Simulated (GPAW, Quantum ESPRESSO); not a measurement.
**Near-edge structure at the O K edge of RbHO (P2_1/m)**

Aim: the O K edge of RbHO (P2_1/m) by two routes, a Lanczos recursion (XSpectra) and a sum over empty bands (GPAW), to see which features are robust.

Calculated with Quantum ESPRESSO 7.5; core-hole supercells, plane-wave PAW LDA (first program; GPAW 26.7.0 follows as the second).

Report form: the programs' logs are mostly left out.

**1. The structure**

Symmetry: P2_1/m, No. 11, monoclinic system. The conventional cell has a = 4.172 Å, b = 4.156 Å, c = 5.952 Å, α = 90.00°, β = 104.16°, γ = 90.00°. Nearest to Rb lie 4 H at 2.78 to 3.17 Å and 6 O at 2.78 to 3.31 Å. O has 3 H at 0.97 to 2.76 Å and 6 Rb at 2.78 to 3.31 Å nearest. Nearest to H lie 3 O at 0.97 to 2.76 Å and 2 H at 2.26 Å and 4 Rb at 2.78 to 3.17 Å. Farther neighbours and most contacts between anions are not listed.

**2. The field without a hole (Quantum ESPRESSO)**

A plain self-consistent run shows whether there is a gap, which decides the set-up of the core-hole run.

The PAW data sets are made with ld1.x, with reconstruction data.

Input file scf.in:

```
&control
   calculation='scf', prefix='x', pseudo_dir='../pp', outdir='tmp', tprnfor=.true.
/
&system
   ibrav=0, nat=6, ntyp=4, nbnd=20
   ecutwfc=50, ecutrho=360
   occupations='smearing', smearing='mv', degauss=0.015
/
&electrons
   conv_thr=6.0e-08, electron_maxstep=120
   mixing_beta=0.5
/
ATOMIC_SPECIES
Rb 1.0 Rb.lda-spn-kjpaw.UPF
O3 1.0 O.lda-n-kjpaw.UPF
O 1.0 O.lda-n-kjpaw.UPF
H 1.0 H.lda-n-kjpaw.UPF
CELL_PARAMETERS angstrom
  4.17235912 0.00000000 0.00000000
  0.00000000 4.15620205 0.00000000
  -1.45568187 0.00000000 5.77172594
ATOMIC_POSITIONS crystal
Rb   0.82666324 0.75000000 0.71171869
Rb   0.17333676 0.25000000 0.28828131
O3   0.67095847 0.75000000 0.23010741
O    0.32904153 0.25000000 0.76989259
H    0.52215110 0.75000000 0.07765031
H    0.47784890 0.25000000 0.92234969
K_POINTS automatic
7 7 5 0 0 0
```

Launch:

```sh
> OMP_NUM_THREADS=1 mpirun --oversubscribe --bind-to none -np 4 pw.x -nk 4 -in scf.in > scf.out
```

It took 32 s on 4 MPI ranks of Arm Neoverse V2, shared host; peak memory 0.18 GiB; 2.1 min of CPU time.

Absorbing atoms carry a label of their own (element plus a letter or digit), as the spectrum program needs them as separate species.

The mesh shows a gap of 3.00 eV, so the hole is first treated in a charged cell, without the excited electron.

**3. Spectrum without a core hole, O atom 3 (Quantum ESPRESSO)**

Without a hole the spectrum is the empty density of states of the right symmetry on the absorber, weighted by matrix elements. It needs only the small cell and serves as the baseline.

The absorber has 1 H at 0.97 Å, 1 Rb at 2.78 Å, 4 Rb at 2.91 to 3.02 Å and 1 Rb at 3.31 Å (7-fold, site symmetry m).

Input file xspectra.in:

```
&input_xspectra
   calculation='xanes_dipole', edge='K'
   prefix='x', outdir='tmp', xiabs=2, xe0=4.529
   xonly_plot=.false., x_save_file='xanes.sav'
   xniter=3000, xcheck_conv=20, xerror=0.005
   xcoordcrys=.false., xepsilon(1)=1, xepsilon(2)=0, xepsilon(3)=0
/
&plot
   xnepoint=413, xemin=-10, xemax=45, terminator=.true., cut_occ_states=.true.
   xgamma=0.4
/
&pseudos
   filecore='../O.wfc'
/
&cut_occ
   cut_desmooth=0.1, cut_stepl=0.05, cut_stepu=0.05, cut_ierror=1e-5
/
6 6 4 0 0 0
```

Launch:

```sh
> OMP_NUM_THREADS=1 mpirun --oversubscribe --bind-to none -np 4 xspectra.x -nk 4 -in xspectra.in > xspectra.out
```

It took 93 s on 4 MPI ranks; peak memory 0.13 GiB; 6.1 min of CPU time.

The O K spectrum, O atom 3, no core hole (energy from the lowest empty level; intensity scaled to a mean of 1 over the first 20 eV; the points at xe0, where the cut of filled states can leave a spike, are interpolated; polarised curves are means over the symmetry-equivalent atoms):

```csv
E (eV),isotropic,ε ∥ x,ε ∥ y,ε ∥ z
-2.0,0.04,0.04,0.04,0.05
-1.5,0.05,0.04,0.04,0.06
-1.0,0.06,0.05,0.05,0.07
-0.5,0.08,0.07,0.07,0.10
0.0,0.11,0.10,0.09,0.15
0.5,0.19,0.15,0.16,0.25
1.0,0.30,0.24,0.25,0.42
1.5,0.49,0.38,0.39,0.69
2.0,0.85,0.63,0.67,1.24
2.5,1.24,0.99,0.99,1.74
3.0,1.51,1.55,1.32,1.67
3.5,1.57,1.64,1.47,1.58
4.0,1.16,1.14,1.15,1.20
4.5,0.93,0.90,0.88,1.01
5.0,1.07,1.09,1.00,1.11
5.5,1.33,1.44,1.31,1.24
6.0,1.36,1.34,1.27,1.47
6.5,1.58,1.44,1.58,1.72
7.0,1.42,1.21,1.55,1.51
7.5,1.24,1.13,1.34,1.25
8.0,1.37,1.46,1.33,1.31
8.5,1.29,1.52,0.98,1.36
9.0,1.20,1.28,0.85,1.48
9.5,1.04,1.04,0.64,1.45
10.0,0.95,0.98,0.59,1.29
10.5,0.94,0.88,0.69,1.24
11.0,0.94,0.78,0.74,1.31
11.5,0.85,0.64,0.76,1.16
12.0,0.82,0.60,0.74,1.11
12.5,0.84,0.65,0.76,1.11
13.0,0.77,0.64,0.61,1.05
13.5,0.75,0.60,0.56,1.10
14.0,0.71,0.55,0.65,0.94
14.5,0.78,0.65,0.80,0.88
15.0,0.97,0.99,0.91,1.00
15.5,1.18,1.29,1.21,1.04
16.0,1.36,1.48,1.43,1.18
16.5,1.15,1.24,1.04,1.18
17.0,1.06,1.06,0.90,1.23
17.5,1.02,0.96,0.79,1.32
18.0,0.89,0.80,0.69,1.20
18.5,0.81,0.72,0.64,1.08
19.0,0.77,0.68,0.68,0.94
19.5,0.74,0.71,0.62,0.89
20.0,0.71,0.68,0.64,0.82
20.5,0.73,0.68,0.66,0.84
21.0,0.76,0.62,0.72,0.93
21.5,0.74,0.63,0.69,0.92
22.0,0.75,0.65,0.74,0.87
22.5,0.79,0.75,0.76,0.85
23.0,0.79,0.79,0.77,0.80
23.5,0.76,0.76,0.75,0.77
24.0,0.73,0.72,0.71,0.76
24.5,0.71,0.68,0.70,0.76
25.0,0.76,0.72,0.81,0.75
25.5,0.74,0.68,0.81,0.72
26.0,0.71,0.71,0.71,0.72
26.5,0.75,0.75,0.73,0.76
27.0,0.73,0.74,0.70,0.76
27.5,0.74,0.73,0.72,0.76
28.0,0.69,0.72,0.69,0.67
28.5,0.65,0.67,0.63,0.66
29.0,0.69,0.71,0.69,0.68
29.5,0.70,0.74,0.72,0.63
30.0,0.64,0.71,0.68,0.54
30.5,0.58,0.65,0.57,0.51
31.0,0.54,0.60,0.48,0.53
31.5,0.56,0.59,0.55,0.54
32.0,0.58,0.62,0.57,0.55
```

Main maxima below 24 eV (height): 3.3 eV (1.61), 6.7 eV (1.60), 8.1 eV (1.38), 12.4 eV (0.85), 15.9 eV (1.37) and 22.8 eV (0.80). A K edge sees empty p states on the absorber.

**4. Another broadening**

The final state's lifetime shortens with energy, so measured features broaden above the edge; the saved Lanczos coefficients are redrawn with a width that grows.

Input file xspectra_plot.in:

```
&input_xspectra
   calculation='xanes_dipole', edge='K'
   prefix='x', outdir='tmp', xiabs=2, xe0=4.529
   xonly_plot=.true., x_save_file='xanes.sav'
   xniter=3000, xcheck_conv=20, xerror=0.005
   xcoordcrys=.false., xepsilon(1)=1, xepsilon(2)=0, xepsilon(3)=0
/
&plot
   xnepoint=413, xemin=-10, xemax=45, terminator=.true., cut_occ_states=.true.
   gamma_mode='variable', gamma_energy(1)=4, gamma_energy(2)=25, gamma_value(1)=0.3, gamma_value(2)=2.5
/
&pseudos
   filecore='../O.wfc'
/
&cut_occ
   cut_desmooth=0.1, cut_stepl=0.05, cut_stepu=0.05, cut_ierror=1e-5
/
6 6 4 0 0 0
```

Launch:

```sh
> OMP_NUM_THREADS=1 xspectra.x -in xspectra_plot.in > xspectra_plot.out
```

The job ended after 6.1 s (1 MPI rank; peak memory 0.04 GiB).

With a Lorentzian half width 0.3 eV up to 4 eV, rising linearly to 2.5 eV at 25 eV (counted from xe0, 1.5 eV below the zero used here), the maxima are 3.3 eV (1.68), 6.5 eV (1.44) and 16.0 eV (1.00).

**5. Reference energy of the supercell (Quantum ESPRESSO)**

The photon energy needs a difference of total energies, so the cell and mesh of the coming hole run are first run without a hole.

Input file scf.in:

```
&control
   calculation='scf', prefix='x', pseudo_dir='../pp', outdir='tmp', tprnfor=.true.
/
&system
   ibrav=0, nat=12, ntyp=3, nbnd=36
   ecutwfc=50, ecutrho=360
   occupations='fixed'
/
&electrons
   conv_thr=1.2e-07, electron_maxstep=120
   mixing_beta=0.5
/
ATOMIC_SPECIES
Rb 1.0 Rb.lda-spn-kjpaw.UPF
O 1.0 O.lda-n-kjpaw.UPF
H 1.0 H.lda-n-kjpaw.UPF
CELL_PARAMETERS angstrom
  -4.17235912 4.15620205 0.00000000
  -4.17235912 -4.15620205 0.00000000
  2.71667724 0.00000000 5.77172594
ATOMIC_POSITIONS crystal
Rb   0.31752772 0.56752772 0.71171869
Rb   0.81752773 0.06752772 0.71171869
Rb   0.18247227 0.93247227 0.28828131
Rb   0.68247227 0.43247228 0.28828131
O    0.15457447 0.40457447 0.23010741
O    0.65457447 0.90457447 0.23010741
O    0.34542553 0.09542553 0.76989259
O    0.84542553 0.59542553 0.76989259
H    0.15274961 0.40274961 0.07765031
H    0.65274961 0.90274961 0.07765031
H    0.34725039 0.09725040 0.92234969
H    0.84725039 0.59725039 0.92234969
K_POINTS automatic
3 3 3 0 0 0
```

Launch:

```sh
> OMP_NUM_THREADS=1 mpirun --oversubscribe --bind-to none -np 4 pw.x -nk 4 -in scf.in > scf.out
```

Elapsed: 42 s, on 4 MPI ranks; peak memory 0.29 GiB; 2.8 min of CPU time.

Reference energy: -332320.246 eV with the cores included.

**6. The atom with a core hole (Quantum ESPRESSO)**

The frozen core must hold the hole, so the absorber gets a data set of its own.

Input file O.lda-n-kjpaw-1sch.ld1.in:

```
&input
   title='O', zed=8., rel=1, iswitch=3, dft='PZ',
   config='1s1 2s2 2p5'
/
&inputp
   file_pseudopw='O.lda-n-kjpaw-1sch.UPF', author='',
   lpaw=.true.,
   pseudotype=3,
   lloc=-1,
   rcloc=1.1,
   which_augfun='PSQ',
   rmatch_augfun_nc=.true.,
   nlcc=.true.,
   new_core_ps=.true.,
   rcore=0.7,
   tm=.true.,
   zval=7,
   lgipaw_reconstruction=.true., use_paw_as_gipaw=.true.
/
4
2S  1  0  2.00  0.00  1.00  1.30  0.0
2S  1  0  0.00  1.00  1.00  1.30  0.0
2P  2  1  5.00  0.00  0.90  1.35  0.0
2P  2  1  0.00  0.05  0.90  1.35  0.0
```

Launch:

```sh
> ld1.x < O.lda-n-kjpaw-1sch.ld1.in > O.lda-n-kjpaw-1sch.ld1.out
```

Run time: 0.69 s. Hardware: 1 MPI rank; peak memory 0.12 GiB.

Removing the core electron and adding it to the valence shell costs the free atom 530.6 eV.

**7. Supercell with FCH, O atom 3 (Quantum ESPRESSO)**

The holes are 5.9 Å apart. The excited electron is left out and a uniform background balances the charge.

Edit scf.in of step 5 so:

```diff
@@ -4,5 +4,6 @@
 &system
-   ibrav=0, nat=12, ntyp=3, nbnd=36
+   ibrav=0, nat=12, ntyp=4, nbnd=36
    ecutwfc=50, ecutrho=360
    occupations='fixed'
+   tot_charge=1
 /
@@ -14,2 +15,3 @@
 Rb 1.0 Rb.lda-spn-kjpaw.UPF
+O0 1.0 O.lda-n-kjpaw-1sch.UPF
 O 1.0 O.lda-n-kjpaw.UPF
@@ -25,3 +27,3 @@
 Rb   0.68247227 0.43247228 0.28828131
-O    0.15457447 0.40457447 0.23010741
+O0   0.15457447 0.40457447 0.23010741
 O    0.65457447 0.90457447 0.23010741
```

Launch:

```sh
> OMP_NUM_THREADS=1 mpirun --oversubscribe --bind-to none -np 4 pw.x -nk 4 -in scf.in > scf.out
```

The job ended after 27 s (4 MPI ranks; peak memory 0.29 GiB).

Energy with the hole: -331791.559 eV, cores included.

**8. Spectrum with FCH, O atom 3 (Quantum ESPRESSO)**

The Lanczos recursion gives the spectrum without computing empty bands; each polarisation needs a run of its own on the full k mesh. xe0 is set between filled and empty states, and states below it are cut. The file of filecore holds the core orbital, taken from the hole-free data set.

Edit xspectra.in of step 3 so:

```diff
@@ -2,3 +2,3 @@
    calculation='xanes_dipole', edge='K'
-   prefix='x', outdir='tmp', xiabs=2, xe0=4.529
+   prefix='x', outdir='tmp', xiabs=2, xe0=4.5461
    xonly_plot=.false., x_save_file='xanes.sav'
@@ -17,2 +17,2 @@
 /
-6 6 4 0 0 0
+4 4 4 0 0 0
```

xspectra_1.in, as its differences from xspectra.in of step 8:

```diff
@@ -5,3 +5,3 @@
    xniter=3000, xcheck_conv=20, xerror=0.005
-   xcoordcrys=.false., xepsilon(1)=1, xepsilon(2)=0, xepsilon(3)=0
+   xcoordcrys=.false., xepsilon(1)=0, xepsilon(2)=1, xepsilon(3)=0
 /
```

xspectra_2.in, as its differences from xspectra_1.in of step 8:

```diff
@@ -5,3 +5,3 @@
    xniter=3000, xcheck_conv=20, xerror=0.005
-   xcoordcrys=.false., xepsilon(1)=0, xepsilon(2)=1, xepsilon(3)=0
+   xcoordcrys=.false., xepsilon(1)=0, xepsilon(2)=0, xepsilon(3)=1
 /
```

Launch:

```sh
> OMP_NUM_THREADS=1 mpirun --oversubscribe --bind-to none -np 4 xspectra.x -nk 4 -in xspectra.in > xspectra.out
```

Wall time 2.3 min (4 MPI ranks); peak memory 0.22 GiB; 9.4 min of CPU time.

The O K spectrum, O atom 3, full core hole (charged cell) (energy from the lowest empty level; intensity scaled to a mean of 1 over the first 20 eV; the points at xe0, where the cut of filled states can leave a spike, are interpolated; polarised curves are means over the symmetry-equivalent atoms):

```csv
E (eV),isotropic,ε ∥ x,ε ∥ y,ε ∥ z
-2.0,0.06,0.05,0.03,0.11
-1.5,0.08,0.06,0.04,0.15
-1.0,0.11,0.08,0.05,0.21
-0.5,0.17,0.12,0.06,0.33
0.0,0.31,0.20,0.08,0.64
0.5,0.68,0.42,0.12,1.49
1.0,1.40,0.82,0.18,3.19
1.5,1.48,0.89,0.26,3.30
2.0,0.99,0.74,0.50,1.72
2.5,1.44,1.26,1.15,1.91
3.0,1.58,1.60,1.49,1.65
3.5,1.48,1.48,1.35,1.60
4.0,1.29,1.18,1.17,1.50
4.5,1.01,0.83,0.91,1.29
5.0,1.07,1.02,0.84,1.34
5.5,1.40,1.44,1.13,1.61
6.0,1.54,1.45,1.38,1.78
6.5,1.27,1.13,1.14,1.54
7.0,1.15,1.02,1.14,1.28
7.5,0.97,0.89,0.87,1.15
8.0,1.05,1.07,0.70,1.39
8.5,1.22,1.28,0.64,1.74
9.0,1.07,1.01,0.58,1.63
9.5,0.87,0.75,0.51,1.37
10.0,0.76,0.69,0.50,1.08
10.5,0.74,0.70,0.58,0.93
11.0,0.76,0.66,0.72,0.89
11.5,0.82,0.63,0.89,0.93
12.0,0.75,0.57,0.82,0.87
12.5,0.85,0.71,0.89,0.94
13.0,0.80,0.73,0.77,0.92
13.5,0.74,0.69,0.66,0.87
14.0,0.78,0.76,0.76,0.82
14.5,0.85,0.80,0.92,0.84
15.0,1.04,1.04,1.04,1.03
15.5,1.09,1.23,0.97,1.08
16.0,1.13,1.22,1.03,1.16
16.5,1.02,0.97,0.93,1.16
17.0,0.87,0.83,0.73,1.04
17.5,0.79,0.70,0.67,1.00
18.0,0.73,0.64,0.63,0.93
18.5,0.69,0.66,0.61,0.79
19.0,0.68,0.63,0.64,0.76
19.5,0.67,0.64,0.65,0.73
20.0,0.72,0.71,0.67,0.77
20.5,0.73,0.70,0.71,0.77
21.0,0.70,0.62,0.72,0.76
21.5,0.71,0.66,0.71,0.76
22.0,0.77,0.74,0.77,0.79
22.5,0.79,0.79,0.87,0.72
23.0,0.78,0.81,0.86,0.66
23.5,0.75,0.81,0.81,0.64
24.0,0.75,0.81,0.80,0.64
24.5,0.76,0.83,0.79,0.65
25.0,0.75,0.72,0.80,0.73
25.5,0.75,0.71,0.83,0.72
26.0,0.68,0.66,0.72,0.66
26.5,0.63,0.67,0.64,0.60
27.0,0.68,0.72,0.64,0.67
27.5,0.69,0.69,0.67,0.71
28.0,0.65,0.64,0.63,0.67
28.5,0.61,0.63,0.60,0.60
29.0,0.60,0.63,0.58,0.60
29.5,0.60,0.66,0.61,0.54
30.0,0.57,0.63,0.59,0.50
30.5,0.53,0.59,0.49,0.50
31.0,0.51,0.53,0.46,0.54
31.5,0.51,0.50,0.49,0.55
32.0,0.51,0.51,0.49,0.52
```

Main maxima below 24 eV (height): 1.3 eV (1.69), 3.1 eV (1.59), 5.8 eV (1.57), 8.5 eV (1.22), 12.6 eV (0.86) and 15.9 eV (1.14). 

The hole costs E(hole) − E(ground) = 528.69 eV, and the lowest empty level of the hole cell lies at 5.70 eV, which puts the zero at 534.38 eV. One term is added: -8.83 eV, since the hole is spin-paired here and a spin-polarised one costs that much less in the free atom (computed apart). The photon energy is then 525.55 eV. The functional and the charged cell's background leave an error in such absolute values: in the free atom LDA prices this hole 4.1 eV below PBE (computed apart), and PBE is itself good to a few eV.

**9. Another broadening**

Edit xspectra_plot.in of step 4 so:

```diff
@@ -2,3 +2,3 @@
    calculation='xanes_dipole', edge='K'
-   prefix='x', outdir='tmp', xiabs=2, xe0=4.529
+   prefix='x', outdir='tmp', xiabs=2, xe0=4.5461
    xonly_plot=.true., x_save_file='xanes.sav'
@@ -17,2 +17,2 @@
 /
-6 6 4 0 0 0
+4 4 4 0 0 0
```

Launch:

```sh
> OMP_NUM_THREADS=1 xspectra.x -in xspectra_plot.in > xspectra_plot.out
```

The job ended after 3.6 s (1 MPI rank; peak memory 0.04 GiB).

With a Lorentzian half width 0.3 eV up to 4 eV, rising linearly to 2.5 eV at 25 eV (counted from xe0, 1.2 eV below the zero used here), the maxima are 1.3 eV (2.00), 3.1 eV (1.67), 5.8 eV (1.42) and 15.5 eV (0.90).

**10. Supercell with XCH, O atom 3 (Quantum ESPRESSO)**

The holes are 5.9 Å apart. The excited electron is kept in the cell, where it fills the lowest empty states and screens the hole.

Changed against the first core-hole run: core hole to XCH.

Edit scf.in of step 7 so:

```diff
@@ -4,6 +4,5 @@
 &system
-   ibrav=0, nat=12, ntyp=4, nbnd=36
+   ibrav=0, nat=12, ntyp=4, nbnd=40
    ecutwfc=50, ecutrho=360
-   occupations='fixed'
-   tot_charge=1
+   occupations='smearing', smearing='gaussian', degauss=0.003
 /
```

Launch:

```sh
> OMP_NUM_THREADS=1 mpirun --oversubscribe --bind-to none -np 4 pw.x -nk 4 -in scf.in > scf.out
```

Run time: 32 s. Hardware: 4 MPI ranks; peak memory 0.29 GiB; 2.1 min of CPU time.

Energy with the hole: -331784.932 eV, cores included.

**11. Excitation energy, O atom 3 (Quantum ESPRESSO)**

With the excited electron kept in the cell the system stays neutral, and the energy difference is an excitation energy by itself. In a small cell that electron takes up a good share of the lowest empty band, or all of one, which shifts the value from the true onset.

The total-energy difference is 535.31 eV. With the free-atom term of -8.83 eV for this edge, the photon energy is 526.48 eV.

**12. Ground state of the crystal (GPAW)**

The second program starts from its own ground state, on the same cell and functional.

Input file scf.py:

```python
import numpy as np
from ase import Atoms
from ase.parallel import parprint, paropen
from gpaw import GPAW, PW, FermiDirac, Mixer, MixerDif, setup_paths
from gpaw.test import gen
setup_paths.insert(0, '.')
gen('O', name='nch1s', xcname='LDA', corehole=(1, 0, 0), write_xml=True)
from gpaw.mpi import world
world.barrier()

atoms = Atoms('Rb2O2H2',
    cell=[[4.17235912, 0, 0],
     [0, 4.15620205, 0],
     [-1.45568187, 0, 5.77172594]],
    scaled_positions=[[0.82666324, 0.75, 0.71171869],
     [0.17333676, 0.25, 0.28828131],
     [0.67095847, 0.75, 0.23010741],
     [0.32904153, 0.25, 0.76989259],
     [0.5221511, 0.75, 0.07765031],
     [0.4778489, 0.25, 0.92234969]],
    pbc=True)
atoms.calc = calc = GPAW(legacy_gpaw=True, mode=PW(500, force_complex_dtype=True), xc='LDA', setups={2: 'nch1s'},
    kpts={'size': (6, 6, 5), 'gamma': True}, occupations=FermiDirac(0.05),
    charge=0, mixer=Mixer(0.1, 5, 50), maxiter=150,
    convergence={'density': 0.0001, 'eigenstates': 1e-6}, txt='scf.txt')
energy = atoms.get_potential_energy() + calc.get_reference_energy()
ef = calc.get_fermi_level()
out = dict(energy=energy, fermi=ef, forces=atoms.get_forces().tolist())
parprint(f'all-electron energy {energy:.4f} eV, Fermi level {ef:.4f} eV')
ev = np.array([[calc.get_eigenvalues(k, s) for k in range(len(calc.get_ibz_k_points()))] for s in range(calc.get_number_of_spins())])
out['homo'], out['lumo'], out['counts'] = ev[ev < ef].max(), ev[ev > ef].min(), sorted(set((ev < ef).sum((0, 2)).tolist()))
out['filled'] = (ev[:, 0] < ef).sum(1).tolist()
import json
with paropen('out.json', 'w') as f:
    json.dump(out, f)
```

Launch:

```sh
> OMP_NUM_THREADS=1 mpirun -n 4 gpaw python scf.py
```

The mesh shows a gap of 3.00 eV, so the hole is first treated in a charged cell, without the excited electron.

[end of part 1 of 3]

[Logs are printed without paths, hosts, clocks, repeated set-up lines and the standing remarks that a program may print on its own settings, such as how far it seeks lower states.]

[Hosts, paths, dates, database ids (printed as entryN), source tags and the programs' standing remarks are cut or masked in the printed files.]

[Lists of maxima count a maximum above −3 eV only where it reaches 4 % of the highest in the window and stands out from its surroundings by 2 % of it (1.5 % where it reaches 55 %); shoulders and weaker maxima are passed over, and of the rest the first, up to two pre-edge ones and the few strongest are named.]
